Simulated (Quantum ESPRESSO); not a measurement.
## Cr3Te4: which magnetic order is lowest

Aim: find out which collinear order of Cr3Te4 costs least.

Main program and level: Quantum ESPRESSO 7.5; PBEsol with U = 3.5 eV on Cr d (ortho-atomic projectors); plane waves with GBRV 1.5 PBEsol potentials, no spin-orbit coupling.

## 1. The starting structure

Symmetry: C2/m, No. 12, monoclinic system. The conventional cell has a = 14.252 Å, b = 4.003 Å, c = 6.984 Å, α = 90.00°, β = 118.07°, γ = 90.00°. Nearest to Cr lie 6 Te at 2.80 to 2.83 Å. Cr has 6 Te at 2.72 to 2.85 Å nearest. Nearest to Te lie 5 Cr at 2.81 to 2.85 Å. Te has 4 Cr at 2.72 to 2.80 Å nearest. Farther neighbours and most contacts between anions are not listed.

The cell comes from Materials Project 2023-11-01, a database of computed structures, and need not be the stable phase.

## 2. Start 1: ferro +++

The signs are those of the starting moments on the seeded atoms, the atoms that are given a moment.

The input, pw.in:

```
&CONTROL
  calculation = 'scf'
  prefix = 'pwscf'
  outdir = './tmp'
  pseudo_dir = './pseudo'
  disk_io = 'nowf'
/
&SYSTEM
  ibrav = 0
  nat = 7
  ntyp = 2
  ecutwfc = 40
  ecutrho = 280
  nbnd = 49
  occupations = 'smearing'
  smearing = 'fd'
  degauss = 0.00367493
  nspin = 2
  starting_magnetization(1) = 0.2143
  starting_magnetization(2) = 0
/
&ELECTRONS
  conv_thr = 1.4d-08
  electron_maxstep = 150
  mixing_beta = 0.3
/
ATOMIC_SPECIES
Cr     51.9961 cr_pbesol_v1.5.uspp.F.UPF
Te    127.6000 te_pbesol_v1.uspp.F.UPF
CELL_PARAMETERS angstrom
   7.1258971325   -2.0012948400    0.0000000000
   7.1258971325    2.0012948400    0.0000000000
  -3.2858711977    0.0000000000    6.1627202627
ATOMIC_POSITIONS crystal
Cr      0.0000000000    0.0000000000    0.0000000000
Cr      0.7406675000    0.7406675000    0.7228504200
Cr      0.2593325000    0.2593325000    0.2771495800
Te      0.6333312700    0.6333312700    0.9733652000
Te      0.3666687300    0.3666687300    0.0266348000
Te      0.8773875200    0.8773875200    0.5478417500
Te      0.1226124800    0.1226124800    0.4521582500
K_POINTS automatic
6 6 6 0 0 0
HUBBARD {ortho-atomic}
U Cr-3d 3.5000
```

Started as:

```
$ OMP_NUM_THREADS=1 mpirun -n 4 pw.x -nk 4 -in pw.in > pw.out
```

The program printed:

```text
Program PWSCF v.7.5 starts

     Message from routine setup:
     using ibrav=0 with symmetry is DISCOURAGED, use correct ibrav instead

     K-points division:     npool     =       4
     Subspace diagonalization in iterative solution of the eigenvalue problem:

     G-vector sticks info
     --------------------
     sticks:   dense  smooth     PW     G-vecs:    dense   smooth      PW
     Sum        2271    1305    407                93851    40581    7097

     Using Slab Decomposition

     bravais-lattice index     =            0
     lattice parameter (alat)  =      13.9870  a.u.
     unit-cell volume          =    1186.1775 (a.u.)^3
     number of atoms/cell      =            7
     number of atomic types    =            2
     number of electrons       =        66.00
     number of Kohn-Sham states=           49
     kinetic-energy cutoff     =      40.0000  Ry
     charge density cutoff     =     280.0000  Ry
     scf convergence threshold =      1.4E-08
     mixing beta               =       0.3000
     number of iterations used =            8  plain     mixing
     Exchange-correlation= SLA  PW   PSX  PSC
                           (   1   4  10   8   0   0   0)
     Hubbard projectors: ortho-atomic
     Hubbard parameters of DFT+U (Dudarev formulation) in eV:
     U(Cr-3d) =  3.5000

     Internal variables: lda_plus_u =T, lda_plus_u_kind = 0

     Internal variables: orbital_resolved =F, hub_pot_fix =F, apply_U = F

     celldm(1)=  13.986985  celldm(2)=   0.000000  celldm(3)=   0.000000
     celldm(4)=   0.000000  celldm(5)=   0.000000  celldm(6)=   0.000000

     crystal axes: (cart. coord. in units of alat)
               a(1) = (   0.962752  -0.270387   0.000000 )
               a(2) = (   0.962752   0.270387   0.000000 )
               a(3) = (  -0.443941   0.000000   0.832621 )

     reciprocal axes: (cart. coord. in units 2 pi/alat)
               b(1) = (  0.519345 -1.849201  0.276907 )
               b(2) = (  0.519345  1.849201  0.276907 )
               b(3) = ( -0.000000  0.000000  1.201027 )

     PseudoPot. # 1 for Cr read from file:
     cr_pbesol_v1.5.uspp.F.UPF
     Pseudo is Ultrasoft + core correction, Zval = 14.0
     Generated by new atomic code, or converted to UPF format
     Using radial grid of  857 points,  6 beta functions with:
                l(1) =   0
                l(2) =   0
                l(3) =   1
                l(4) =   1
                l(5) =   2
                l(6) =   2
     Q(r) pseudized with  8 coefficients,  rinner =    0.950   0.950   0.950
                                                       0.950   0.950

     PseudoPot. # 2 for Te read from file:
     te_pbesol_v1.uspp.F.UPF
     Pseudo is Ultrasoft + core correction, Zval =  6.0
     Generated by new atomic code, or converted to UPF format
     Using radial grid of  891 points,  5 beta functions with:
                l(1) =   0
                l(2) =   0
                l(3) =   1
                l(4) =   1
                l(5) =   2
     Q(r) pseudized with  6 coefficients,  rinner =    1.800   1.800   1.800
                                                       1.800   1.800

     atomic species   valence    mass     pseudopotential
     Cr               14.00    51.99610     Cr( 1.00)
     Te                6.00   127.60000     Te( 1.00)

     Starting magnetic structure
     atomic species   magnetization
     Cr              0.214
     Te              0.000

      4 Sym. Ops., with inversion, found

   Cartesian axes

     site n.     atom                  positions (alat units)
         1        Cr     tau(   1) = (   0.0000000   0.0000000   0.0000000  )
         2        Cr     tau(   2) = (   1.1052548   0.0000000   0.6018602  )
         3        Cr     tau(   3) = (   0.3763075  -0.0000000   0.2307605  )
         4        Te     tau(   4) = (   0.7873648  -0.0000000   0.8104440  )
         5        Te     tau(   5) = (   0.6941976   0.0000000   0.0221767  )
         6        Te     tau(   6) = (   1.4462032  -0.0000000   0.4561444  )
         7        Te     tau(   7) = (   0.0353592   0.0000000   0.3764763  )

     number of k points=    68  Fermi-Dirac smearing, width (Ry)=  0.0037
                       cart. coord. in units 2pi/alat
        k(    1) = (   0.0000000   0.0000000   0.0000000), wk =   0.0046296
        k(    2) = (   0.0000000   0.0000000   0.2001712), wk =   0.0092593
        k(    3) = (   0.0000000   0.0000000   0.4003424), wk =   0.0092593
        k(    4) = (   0.0000000   0.0000000  -0.6005135), wk =   0.0046296
        k(    5) = (   0.0865574   0.3082002   0.0461512), wk =   0.0185185
        [... 63 further k-points ...]

     Dense  grid:    93851 G-vectors     FFT dimensions: (  75,  75,  72)

     Smooth grid:    40581 G-vectors     FFT dimensions: (  60,  60,  54)

     Check: negative core charge=   -0.000001
     Generating pointlists ...
     new r_m :   0.1518 (alat units)  2.1229 (a.u.) for type    1
     new r_m :   0.1518 (alat units)  2.1229 (a.u.) for type    2

     Initial potential from superposition of free atoms

     starting charge      62.9991, renormalised to      66.0000

     negative rho (up, down):  2.409E-03 1.551E-03

     STARTING HUBBARD OCCUPATIONS:

     =================== HUBBARD OCCUPATIONS ===================
     ------------------------ ATOM    1 ------------------------
     Tr[ns(  1)] (up, down, total) =   3.40000  0.00000  3.40000
     Atomic magnetic moment for atom   1 =   3.40000
     [... lines left out ...]
     ------------------------ ATOM    2 ------------------------
     Tr[ns(  2)] (up, down, total) =   3.40000  0.00000  3.40000
     Atomic magnetic moment for atom   2 =   3.40000
     [... lines left out ...]
     ------------------------ ATOM    3 ------------------------
     Tr[ns(  3)] (up, down, total) =   3.40000  0.00000  3.40000
     Atomic magnetic moment for atom   3 =   3.40000
     [... lines left out ...]
     Number of occupied Hubbard levels =   10.2000

     Atomic wfc used for Hubbard projectors are orthogonalized

     Starting wfcs are   46 randomized atomic wfcs +    3 random wfcs

     Self-consistent Calculation

     iteration #  1     ecut=    40.00 Ry     beta= 0.30
     Davidson diagonalization with overlap
     ethr =  1.00E-02,  avg # of iterations =  5.6

     =================== HUBBARD OCCUPATIONS ===================
     ------------------------ ATOM    1 ------------------------
     Tr[ns(  1)] (up, down, total) =   3.58353  0.22194  3.80547
     Atomic magnetic moment for atom   1 =   3.36160
     [... lines left out ...]
     ------------------------ ATOM    2 ------------------------
     Tr[ns(  2)] (up, down, total) =   3.58199  0.25111  3.83310
     Atomic magnetic moment for atom   2 =   3.33088
     [... lines left out ...]
     ------------------------ ATOM    3 ------------------------
     Tr[ns(  3)] (up, down, total) =   3.58199  0.25111  3.83310
     Atomic magnetic moment for atom   3 =   3.33088
     [... lines left out ...]
     Number of occupied Hubbard levels =   11.4717

     negative rho (up, down):  1.395E-03 3.170E-03

     total energy              =    -630.95509065 Ry
     estimated scf accuracy    <       2.19451107 Ry

     total magnetization       =     9.97 Bohr mag/cell
     absolute magnetization    =    10.78 Bohr mag/cell

     iteration #  2     ecut=    40.00 Ry     beta= 0.30
     Davidson diagonalization with overlap
     ethr =  3.33E-03,  avg # of iterations =  2.2

     negative rho (up, down):  5.323E-04 3.916E-03

     total energy              =    -631.43250657 Ry
     estimated scf accuracy    <       0.92581943 Ry

     total magnetization       =    10.47 Bohr mag/cell
     absolute magnetization    =    12.88 Bohr mag/cell

     iteration #  3     ecut=    40.00 Ry     beta= 0.30
     Davidson diagonalization with overlap
     ethr =  1.40E-03,  avg # of iterations =  1.0

     negative rho (up, down):  0.000E+00 5.859E-03

     total energy              =    -631.55627828 Ry
     estimated scf accuracy    <       0.06974295 Ry

     total magnetization       =    10.06 Bohr mag/cell
     absolute magnetization    =    12.46 Bohr mag/cell

     [... further iterations left out ...]

     iteration # 13     ecut=    40.00 Ry     beta= 0.30
     Davidson diagonalization with overlap
     ethr =  9.11E-10,  avg # of iterations =  2.0

     negative rho (up, down):  0.000E+00 1.213E-02

     total energy              =    -631.59464821 Ry
     estimated scf accuracy    <       0.00000020 Ry

     total magnetization       =    10.08 Bohr mag/cell
     absolute magnetization    =    13.71 Bohr mag/cell

     iteration # 14     ecut=    40.00 Ry     beta= 0.30
     Davidson diagonalization with overlap
     ethr =  3.01E-10,  avg # of iterations =  1.9

     negative rho (up, down):  0.000E+00 1.213E-02

     total energy              =    -631.59464829 Ry
     estimated scf accuracy    <       0.00000011 Ry

     total magnetization       =    10.08 Bohr mag/cell
     absolute magnetization    =    13.71 Bohr mag/cell

     iteration # 15     ecut=    40.00 Ry     beta= 0.30
     Davidson diagonalization with overlap
     ethr =  1.68E-10,  avg # of iterations =  2.0

     negative rho (up, down):  0.000E+00 1.213E-02

     total energy              =    -631.59464835 Ry
     estimated scf accuracy    <       0.00000002 Ry

     total magnetization       =    10.08 Bohr mag/cell
     absolute magnetization    =    13.71 Bohr mag/cell

     iteration # 16     ecut=    40.00 Ry     beta= 0.30
     Davidson diagonalization with overlap
     ethr =  3.11E-11,  avg # of iterations =  2.0

     negative rho (up, down):  0.000E+00 1.213E-02

     Magnetic moment per site  (integrated on atomic sphere of radius R)
     atom   1 (R=0.152)  charge= 12.4575  magn=  3.7257
     atom   2 (R=0.152)  charge= 12.4671  magn=  3.6031
     atom   3 (R=0.152)  charge= 12.4671  magn=  3.6031
     atom   4 (R=0.152)  charge=  3.2379  magn= -0.2690
     atom   5 (R=0.152)  charge=  3.2379  magn= -0.2690
     atom   6 (R=0.152)  charge=  3.2403  magn= -0.3136
     atom   7 (R=0.152)  charge=  3.2403  magn= -0.3136

     End of self-consistent calculation

     =================== HUBBARD OCCUPATIONS ===================
     ------------------------ ATOM    1 ------------------------
     Tr[ns(  1)] (up, down, total) =   4.34558  0.26098  4.60656
     Atomic magnetic moment for atom   1 =   4.08460
     [... lines left out ...]
     ------------------------ ATOM    2 ------------------------
     Tr[ns(  2)] (up, down, total) =   4.24784  0.31723  4.56507
     Atomic magnetic moment for atom   2 =   3.93061
     [... lines left out ...]
     ------------------------ ATOM    3 ------------------------
     Tr[ns(  3)] (up, down, total) =   4.24784  0.31723  4.56507
     Atomic magnetic moment for atom   3 =   3.93061
     [... lines left out ...]
     Number of occupied Hubbard levels =   13.7367

     Number of k-points >= 100: set verbosity='high' to print the bands.

     the Fermi energy is     8.1572 ev

!    total energy              =    -631.59464837 Ry
     estimated scf accuracy    <       0.00000001 Ry
     smearing contrib. (-TS)   =      -0.00150014 Ry
     internal energy E=F+TS    =    -631.59314823 Ry

     The total energy is F=E-TS. E is the sum of the following terms:
     one-electron contribution =    -396.20338886 Ry
     hartree contribution      =     219.76616370 Ry
     xc contribution           =    -124.86914746 Ry
     ewald contribution        =    -330.59677602 Ry
     Hubbard energy            =       0.31000040 Ry

     total magnetization       =    10.08 Bohr mag/cell
     absolute magnetization    =    13.71 Bohr mag/cell

     convergence has been achieved in  16 iterations

=------------------------------------------------------------------------------=
   JOB DONE.
=------------------------------------------------------------------------------=
```

Elapsed: 4.3 min, on 4 MPI ranks of Intel Xeon Platinum 8559C (Emerald Rapids), shared host; peak memory 1.5 GiB.

Spin moment in the atom's sphere by atom:

```csv
atom,spin moment in the atom's sphere (μB)
Cr1,3.73
Cr2,3.60
Cr3,3.60
Te4,-0.27
Te5,-0.27
Te6,-0.31
Te7,-0.31
```

Read from the output:

| Property | Result |
| --- | --- |
| smearing term TS | 0.02041 eV |
| magnetization | 10.08 μB |
| absolute magnetization | 13.71 μB |
| final state | ferromagnetic |

Spin density in the ac plane of the conventional cell at fractional y = 0.000, with atoms of Cr and Te within 0.2 Å of it.

Values in e/Å³, 10 rows by 16 columns, each cell a mean:
```
1.2 0.0 0.0 0.0 0.0 0.0 0.0 0.0 0.0 0.0 0.0 0.0 0.1 0.0 0.1 1.6
0.1 0.0 0.0 0.0 0.0 0.0 0.0 0.0 0.0 0.0 0.0 0.2 0.7 0.1 0.1 0.2
0.0 0.0 0.0 0.0 0.0 0.0 0.0 0.0 0.0 0.0 0.1 1.9 2.0 0.1 0.0 0.0
0.0 0.0 0.0 0.0 0.0 0.0 0.0 0.0 0.0 0.0 0.1 1.5 0.4 0.0 0.0 0.0
0.0 0.0 0.0 0.0 0.0 0.0 0.0 0.0 0.0 0.0 0.1 0.1 0.0 0.0 0.0 0.0
0.0 0.0 0.0 0.0 0.2 0.1 0.0 0.0 0.0 0.0 0.0 0.0 0.0 0.0 0.0 0.0
0.0 0.0 0.0 0.3 2.2 0.3 0.0 0.0 0.0 0.0 0.0 0.0 0.0 0.0 0.0 0.0
0.0 0.0 0.0 1.4 2.0 0.1 0.0 0.0 0.0 0.0 0.0 0.0 0.0 0.0 0.0 0.0
0.3 0.1 0.1 0.3 0.2 0.0 0.0 0.0 0.0 0.0 0.0 0.0 0.0 0.0 0.0 0.1
2.4 0.2 0.0 0.0 0.0 0.0 0.0 0.0 0.0 0.0 0.0 0.0 0.0 0.0 0.0 1.2
```
Columns run along a (14.3 Å), rows up along c (7.0 Å), edges of the conventional cell, whose origin can differ from the input's. Atoms in or near the plane, at fractional coordinates: Cr at (0.00, 0.00), Cr at (0.74, 0.72), Cr at (0.26, 0.28), Te at (0.63, 0.97), Te at (0.37, 0.03), Te at (0.88, 0.55), Te at (0.12, 0.45).

Valence density in the ac plane of the conventional cell at fractional y = 0.000, with atoms of Cr and Te within 0.2 Å of it. It is the smooth field of the valence electrons, not physical close to the nuclei.

Ten steps, logarithmic in the rise over the least value, from '0' (0 e/Å³) to '9' (13 e/Å³), each cell a mean:
```
9731100000123222321112331223321111111489
6311000001123333210012322223211111111368
2100000001122222100012333332234431111233
1000000001112111000011223222378742111222
1000000001111000000001111113799842122221
1000011111100000000000001125999632233322
1000122221100000000000000125886323322332
0011233321100000000000000123442223221331
0112322322100010000000000111211232222321
0123222322111111000000000111111232123210
1232122322232210000000000000001233332210
1232223323565310000000000000001223221000
1233333236997310000000000000001122110000
1233322259896211111000000000011111000000
1222211369973222221100000011111000000000
2222111256632233332100001122211000000001
5542111223222332232100012233321000000013
9852111111123221232111123223321000001137
8952111001123222232111232212321000111269
```
Columns run along a (14.3 Å), rows up along c (7.0 Å), edges of the conventional cell, whose origin can differ from the input's. Atoms in or near the plane, at fractional coordinates: Cr at (0.00, 0.00), Cr at (0.74, 0.72), Cr at (0.26, 0.28), Te at (0.63, 0.97), Te at (0.37, 0.03), Te at (0.88, 0.55), Te at (0.12, 0.45).

[end of part 1 of 3]

[Logs and program files are shortened in this print: banners, set-up blocks, solver, clock and traceback lines can be left out without a mark of their own.]

[Logs are printed without paths, hosts, clocks, repeated set-up lines and the standing remarks that a program may print on its own settings, such as how far it seeks lower states.]

[Hosts, paths, dates, database ids (printed as entryN), source tags and the programs' standing remarks are cut or masked in the printed files.]

[Where a cell is said to come from a database of computed structures, the database is the Materials Project.]
